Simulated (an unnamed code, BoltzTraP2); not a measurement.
# CuI: band edges, effective masses and transport, part 2 of 3

How do electrons and holes move in CuI? Find the band edges, their curvature and the transport coefficients against doping.

unnamed code; DFT LDA, scalar-relativistic, plane waves, PAW.

So far, gap on the ground-state mesh (eV): step 2 (a first look on a coarse mesh) 1.40; step 3 (relaxation, k-mesh 8×8×4) 1.48; step 5 (tighter thresholds) 1.48. The relaxed cell has a = 3.957, c = 6.181 Å (conventional setting).

### Step 6. Bands over the whole zone

Transport needs the bands over the whole zone. They are solved at fixed density on 14×14×10 points, with empty bands.

Input file input.yaml:

```yaml
crystal:
  lattice:
    - [3.9570956682, 0.0, 0.0]
    - [0.0, 3.9570956682, 0.0]
    - [0.0, 0.0, 6.1811684998]
  atoms:
    - { symbol: Cu, position: [0.5, 0.5, 0.0] }
    - { symbol: Cu, position: [0.0, 0.0, 0.0] }
    - { symbol: I, position: [0.5, 0.0, 0.2710310547] }
    - { symbol: I, position: [0.0, 0.5, 0.7289689453] }
kpoints:
  mp_grid: { grid: [8, 8, 6] }
  band_path:
    path:
      - [[0.0, 0.0, 0.0], [0.0, 0.5, 0.0], [0.5, 0.5, 0.0], [0.0, 0.0, 0.0], [0.0, 0.0, 0.5], [0.0, 0.5, 0.5], [0.5, 0.5, 0.5], [0.0, 0.0, 0.5]]
      - [[0.0, 0.5, 0.0], [0.0, 0.5, 0.5]]
      - [[0.5, 0.5, 0.0], [0.5, 0.5, 0.5]]
    npoints: 8
hamiltonian:
  xc: lda
scf:
  occupations: { method: gaussian, width: 0.01 }
  n_extra_bands: 10
output:
  eigenvalues: true
  boltztrap: { nscf_kmesh: [14, 14, 10] }
checkpoint:
  read: start.run
  write: ck
  compress: false
  write_wavefunctions: false
  write_every: 100000
```

On the command line:

```
dft run input.yaml --threads 2 --pin off --max-ram 5120MiB --backend cpu --events-out ev --progress --plain --runs-dir out
```

Numbers of over 12 decimals in the logs are rounded to 6 here.

What it wrote:

```text
[...]
Crystal: 4 atoms, lattice volume = 96.788 Å³
Basis set: ecut = 420 eV, 1909 PW (Γ)
Bands: 46, of which v1, the nominal top of the filled ones, is band 36 counted from 1 (35 counted from 0)
Symmetry: 16 space group operations
[...]
k-points: 60 of 384
[...]
Stability of the state it starts from, as read at its close in the unpolarized treatment: not read negative (Ritz values of 1 − χ₀K, real part plus size of imaginary part, from 1.1 to 5.5, by its mixing steps under the symmetry group of the SCF that read it)
[...]
SCF iter   3: F=-27823.561434 eV  HF=-27823.561434 eV  |F-HF|=5.46e-11  |Δ(HF+E_count)|=  8.00e-11  Δρ=3.17e-7  dr2=3.86e-11  ethr=1.00e-12  ⟨swp⟩=1.0  Hψ=5760  notcnv=0
SCF 1 converged in 3 iterations: F = -27823.561434 eV  dr2 = 3.86e-11
[...]
NSCF: frozen V_eff on 75 k-points
[...]
SCF converged after 3 iterations
Free energy (F): -27823.561434 eV
[...]
Internal energy: -27823.561434 eV  (E = F + TS)
E sigma→0 (E₀):  -27823.561434 eV
Fermi energy:    10.526727 eV
[...]
--- Band table (eV; the first three rows and the last of 60) ---
  k-point 0: bands = [... 32 lower, 8.2948, 8.7098, 9.7864, 9.7864, 11.2670, 12.7710, 13.0303, 14.5221, ... 6 higher]
  k-point 1: bands = [... 32 lower, 8.2948, 8.4706, 9.6571, 9.6571, 11.7113, 12.8263, 13.1193, 14.5235, ... 6 higher]
  k-point 2: bands = [... 32 lower, 8.1396, 8.2948, 9.3933, 9.3933, 12.6053, 12.9801, 13.3255, 14.0522, ... 6 higher]
  k-point 59: bands = [... 32 lower, 7.6972, 7.6972, 8.5163, 8.5163, 13.8713, 13.8713, 14.0637, 14.0637, ... 6 higher]
```

Wall time 30 s (2 threads of Arm Neoverse V2, shared host); peak memory 0.64 GiB; 59 s of CPU time.

The electronic bands at the labelled points (eV, zero at the Fermi level of the run; v1 is the highest filled band, c1 the lowest empty one):

| point | v4 | v3 | v2 | v1 | c1 | c2 | c3 | c4 |
| --- | --- | --- | --- | --- | --- | --- | --- | --- |
| Γ | -2.23 | -1.82 | -0.74 | -0.74 | 0.74 | 2.24 | 2.50 | 4.00 |
| halfway | -1.97 | -1.88 | -1.88 | -0.88 | 2.12 | 2.67 | 2.93 | 4.63 |
| X | -2.25 | -2.25 | -1.37 | -1.37 | 3.10 | 3.10 | 3.96 | 3.96 |
| halfway | -2.44 | -2.44 | -1.99 | -1.99 | 2.51 | 2.51 | 2.76 | 2.76 |
| M | -2.83 | -2.83 | -2.16 | -2.16 | 1.52 | 1.52 | 1.65 | 1.65 |
| halfway | -2.13 | -1.92 | -1.91 | -1.89 | 2.15 | 2.71 | 3.64 | 4.41 |
| Γ | -2.23 | -1.82 | -0.74 | -0.74 | 0.74 | 2.24 | 2.50 | 4.00 |
| halfway | -2.25 | -2.23 | -1.00 | -1.00 | 1.62 | 2.37 | 2.69 | 3.76 |
| Z | -2.34 | -2.23 | -1.27 | -1.27 | 2.58 | 2.74 | 2.81 | 3.26 |
| halfway | -2.07 | -1.77 | -1.66 | -1.24 | 2.08 | 2.37 | 3.74 | 4.32 |
| R | -1.68 | -1.68 | -1.32 | -1.32 | 1.28 | 1.28 | 4.39 | 4.39 |
| halfway | -2.47 | -2.47 | -1.65 | -1.65 | 2.37 | 2.37 | 3.44 | 3.44 |
| A | -2.83 | -2.83 | -2.01 | -2.01 | 3.35 | 3.35 | 3.54 | 3.54 |
| halfway | -2.34 | -2.05 | -2.00 | -1.20 | 2.50 | 2.55 | 3.56 | 4.66 |
| Z | -2.34 | -2.23 | -1.27 | -1.27 | 2.58 | 2.74 | 2.81 | 3.26 |
| jump to X | -2.25 | -2.25 | -1.37 | -1.37 | 3.10 | 3.10 | 3.96 | 3.96 |
| halfway | -2.02 | -2.02 | -1.35 | -1.35 | 2.11 | 2.11 | 4.16 | 4.16 |
| R | -1.68 | -1.68 | -1.32 | -1.32 | 1.28 | 1.28 | 4.39 | 4.39 |
| jump to M | -2.83 | -2.83 | -2.16 | -2.16 | 1.52 | 1.52 | 1.65 | 1.65 |
| halfway | -2.83 | -2.83 | -2.07 | -2.07 | 2.23 | 2.23 | 2.27 | 2.27 |
| A | -2.83 | -2.83 | -2.01 | -2.01 | 3.35 | 3.35 | 3.54 | 3.54 |

On this path the gap is direct, 1.48 eV, with the valence top at Γ and the conduction bottom at Γ.

### Step 7. Locating the extrema

An extremum need not lie on a mesh point. Small steps around each candidate give slope and curvature, and a Newton step moves towards the true extremum.

input.yaml, the sections that differ from step 6:

```yaml
kpoints:
  mp_grid: { grid: [8, 8, 6] }
output:
  eigenvalues: true
  eigenstates:
    kpoints:
      - [0.0, 0.428571429, -0.5]
      - [0.032009285, 0.428571429, -0.5]
      - [0.0, 0.460580713, -0.5]
      - [0.0, 0.428571429, -0.45]
      - [0.022633982, 0.451205411, -0.5]
      - [0.022633982, 0.405937446, -0.5]
      - [0.022633982, 0.428571429, -0.464644661]
      - [0.022633982, 0.428571429, -0.535355339]
      - [0.0, 0.451205411, -0.464644661]
      - [0.0, 0.451205411, -0.535355339]
      - [-0.032009285, 0.428571429, -0.5]
      - [0.0, 0.396562144, -0.5]
      - [0.0, 0.428571429, -0.55]
      - [-0.022633982, 0.405937446, -0.5]
      - [-0.022633982, 0.451205411, -0.5]
      - [-0.022633982, 0.428571429, -0.535355339]
      - [-0.022633982, 0.428571429, -0.464644661]
      - [0.0, 0.405937446, -0.535355339]
      - [0.0, 0.405937446, -0.464644661]
# crystal, hamiltonian, scf, checkpoint: as in step 6
```

What it wrote:

```text
[...]
Crystal: 4 atoms, lattice volume = 96.788 Å³
Basis set: ecut = 420 eV, 1909 PW (Γ)
Bands: 46, of which v1, the nominal top of the filled ones, is band 36 counted from 1 (35 counted from 0)
Symmetry: 16 space group operations
[...]
k-points: 60 of 384
[...]
SCF iter   3: F=-27823.561434 eV  HF=-27823.561434 eV  |F-HF|=5.46e-11  |Δ(HF+E_count)|=  8.00e-11  Δρ=3.17e-7  dr2=3.86e-11  ethr=1.00e-12  ⟨swp⟩=1.0  Hψ=5760  notcnv=0
SCF 1 converged in 3 iterations: F = -27823.561434 eV  dr2 = 3.86e-11
[...]
SCF converged after 3 iterations
Free energy (F): -27823.561434 eV
[...]
Internal energy: -27823.561434 eV  (E = F + TS)
E sigma→0 (E₀):  -27823.561434 eV
Fermi energy:    10.526727 eV
[...]
--- Band table (eV; the first three rows and the last of 60) ---
  k-point 0: bands = [... 32 lower, 8.2948, 8.7098, 9.7864, 9.7864, 11.2670, 12.7710, 13.0303, 14.5221, ... 6 higher]
  k-point 1: bands = [... 32 lower, 8.2948, 8.4706, 9.6571, 9.6571, 11.7113, 12.8263, 13.1193, 14.5235, ... 6 higher]
  k-point 2: bands = [... 32 lower, 8.1396, 8.2948, 9.3933, 9.3933, 12.6053, 12.9801, 13.3255, 14.0522, ... 6 higher]
  k-point 59: bands = [... 32 lower, 7.6972, 7.6972, 8.5163, 8.5163, 13.8713, 13.8713, 14.0637, 14.0637, ... 6 higher]
```

Wall time 8.6 s (2 threads); peak memory 0.46 GiB.

### Step 8. Locating the extrema

input.yaml, the sections that differ from step 7:

```yaml
output:
  eigenvalues: true
  eigenstates:
    kpoints:
      - [0.0, 0.461191278, -0.5]
      - [0.010669762, 0.461191278, -0.5]
      - [0.0, 0.47186104, -0.5]
      - [0.0, 0.461191278, -0.483333333]
      - [0.007544661, 0.468735939, -0.5]
      - [0.007544661, 0.453646617, -0.5]
      - [0.007544661, 0.461191278, -0.488214887]
      - [0.007544661, 0.461191278, -0.511785113]
      - [0.0, 0.468735939, -0.488214887]
      - [0.0, 0.468735939, -0.511785113]
      - [-0.010669762, 0.461191278, -0.5]
      - [0.0, 0.450521517, -0.5]
      - [0.0, 0.461191278, -0.516666667]
      - [-0.007544661, 0.453646617, -0.5]
      - [-0.007544661, 0.468735939, -0.5]
      - [-0.007544661, 0.461191278, -0.511785113]
      - [-0.007544661, 0.461191278, -0.488214887]
      - [0.0, 0.453646617, -0.511785113]
      - [0.0, 0.453646617, -0.488214887]
# crystal, kpoints, hamiltonian, scf, checkpoint: as in step 7
```

What it wrote:

```text
[...]
Crystal: 4 atoms, lattice volume = 96.788 Å³
Basis set: ecut = 420 eV, 1909 PW (Γ)
Bands: 46, of which v1, the nominal top of the filled ones, is band 36 counted from 1 (35 counted from 0)
Symmetry: 16 space group operations
[...]
k-points: 60 of 384
[...]
--- Band table (eV; the first three rows and the last of 60) ---
  k-point 0: bands = [... 32 lower, 8.2948, 8.7098, 9.7864, 9.7864, 11.2670, 12.7710, 13.0303, 14.5221, ... 6 higher]
  k-point 1: bands = [... 32 lower, 8.2948, 8.4706, 9.6571, 9.6571, 11.7113, 12.8263, 13.1193, 14.5235, ... 6 higher]
  k-point 2: bands = [... 32 lower, 8.1396, 8.2948, 9.3933, 9.3933, 12.6053, 12.9801, 13.3255, 14.0522, ... 6 higher]
  k-point 59: bands = [... 32 lower, 7.6972, 7.6972, 8.5163, 8.5163, 13.8713, 13.8713, 14.0637, 14.0637, ... 6 higher]
[key lines of the parts left out:]
SCF converged after 3 iterations
Free energy (F): -27823.561434 eV
Fermi energy:    10.526727 eV
```

Wall time 8.8 s (2 threads); peak memory 0.46 GiB.

### Step 9. Curvature at the band edges

The curvature is taken from levels at small steps around each extremum, in 13 directions and at two step lengths.

input.yaml, the sections that differ from step 8:

```yaml
output:
  eigenvalues: true
  eigenstates:
    kpoints:
      - [0.0, 0.0, 0.0]
      - [0.005038331, 0.0, 0.0]
      - [0.0, 0.005038331, 0.0]
      - [0.0, 0.0, 0.007870108]
      - [0.003562638, 0.003562638, 0.0]
      - [0.003562638, -0.003562638, 0.0]
      - [0.003562638, 0.0, 0.005565007]
      - [0.003562638, 0.0, -0.005565007]
      [... 204 more points cut here ...]
# crystal, kpoints, hamiltonian, scf, checkpoint: as in step 8
```

What it wrote:

```text
[...]
Crystal: 4 atoms, lattice volume = 96.788 Å³
Basis set: ecut = 420 eV, 1909 PW (Γ)
Bands: 46, of which v1, the nominal top of the filled ones, is band 36 counted from 1 (35 counted from 0)
Symmetry: 16 space group operations
[...]
k-points: 60 of 384
[...]
SCF iter   3: F=-27823.561434 eV  HF=-27823.561434 eV  |F-HF|=5.46e-11  |Δ(HF+E_count)|=  8.00e-11  Δρ=3.17e-7  dr2=3.86e-11  ethr=1.00e-12  ⟨swp⟩=1.0  Hψ=5760  notcnv=0
SCF 1 converged in 3 iterations: F = -27823.561434 eV  dr2 = 3.86e-11
[...]
SCF converged after 3 iterations
Free energy (F): -27823.561434 eV
[...]
Internal energy: -27823.561434 eV  (E = F + TS)
E sigma→0 (E₀):  -27823.561434 eV
Fermi energy:    10.526727 eV
[...]
--- Band table (eV; the first three rows and the last of 60) ---
  k-point 0: bands = [... 32 lower, 8.2948, 8.7098, 9.7864, 9.7864, 11.2670, 12.7710, 13.0303, 14.5221, ... 6 higher]
  k-point 1: bands = [... 32 lower, 8.2948, 8.4706, 9.6571, 9.6571, 11.7113, 12.8263, 13.1193, 14.5235, ... 6 higher]
  k-point 2: bands = [... 32 lower, 8.1396, 8.2948, 9.3933, 9.3933, 12.6053, 12.9801, 13.3255, 14.0522, ... 6 higher]
  k-point 59: bands = [... 32 lower, 7.6972, 7.6972, 8.5163, 8.5163, 13.8713, 13.8713, 14.0637, 14.0637, ... 6 higher]
```

It took 27 s on 2 threads; peak memory 0.64 GiB.

This step gave:

- gap: 1.481 eV
- least direct gap at the extrema: 1.481 eV

Principal masses from central differences at 0.008 and 0.03 1/Å; none where several bands meet, where no mass tensor could be fitted or where the gap at the point is too small for a parabola. Band extrema:

```csv
band,point,k1,k2,k3,valleys in the zone,degeneracy,E - E_VBM (eV),direct gap there (eV),m1 (m_e),m2 (m_e),m3 (m_e),DOS mass of one valley (m_e),conductivity mass (m_e),non-parabolicity (1/eV)
conduction,Γ,0,0,0,1,1,1.481,1.481,0.17,0.17,0.214,0.184,0.183,-
conduction,"(0,0.46,-0.5)",0,0.4629,-0.5,4,1,1.994,2.542,0.285,0.449,0.639,0.434,0.411,-
conduction,M,-0.5,-0.5,0,1,2,2.256,3.674,-,-,-,-,-,-
valence,Γ,0,0,0,1,2,0,1.481,-,-,-,-,-,-
```

Cartesian directions of the cell. Directional masses, by row:

| band | point | branch from the edge | offset from the edge (eV) | m along 100 (m_e) | m along 010 (m_e) | m along 001 (m_e) | m along 110 (m_e) | m along 101 (m_e) | m along 011 (m_e) | m along 111 (m_e) |
| --- | --- | --- | --- | --- | --- | --- | --- | --- | --- | --- |
| conduction | Γ | 1 | 0 | 0.17 | 0.17 | 0.215 | 0.17 | 0.19 | 0.19 | 0.183 |
| conduction | (0,0.46,-0.5) | 1 | 0 | 0.283 | 0.444 | 0.603 | 0.345 | 0.4 | 0.537 | 0.413 |
| conduction | (0,0.46,-0.5) | 2 | 0.1104 | 0.325 | 0.585 | 0.15 | 0.418 | 0.205 | 0.238 | 0.261 |
| conduction | M | 1 | 0 | 0.596 | 0.596 | 0.322 | 1.88 | 0.42 | 0.42 | 0.72 |
| conduction | M | 2 | 0 | 0.596 | 0.596 | 0.322 | 0.355 | 0.42 | 0.42 | 0.344 |
| valence | Γ | 1 | 0 | 4.91 | 4.91 | 0.77 | 0.563 | 1.33 | 1.33 | 0.626 |
| valence | Γ | 2 | 0 | 0.175 | 0.175 | 0.77 | 0.24 | 0.285 | 0.285 | 0.311 |

The refined gap is 1.481 eV, within a few meV of the value on the ground-state mesh. Spin–orbit coupling is left out, and with these heavy atoms it can move the edges and change the masses.

[end of part 2 of 3]

[Launcher and loader lines and one remark on files are left out of these logs.]

[Logs are printed without paths, hosts, clocks, repeated set-up lines and the standing remarks that a program may print on its own settings, such as how far it seeks lower states.]

[Hosts, paths, dates, database ids (printed as entryN), source tags and the programs' standing remarks are cut or masked in the printed files.]
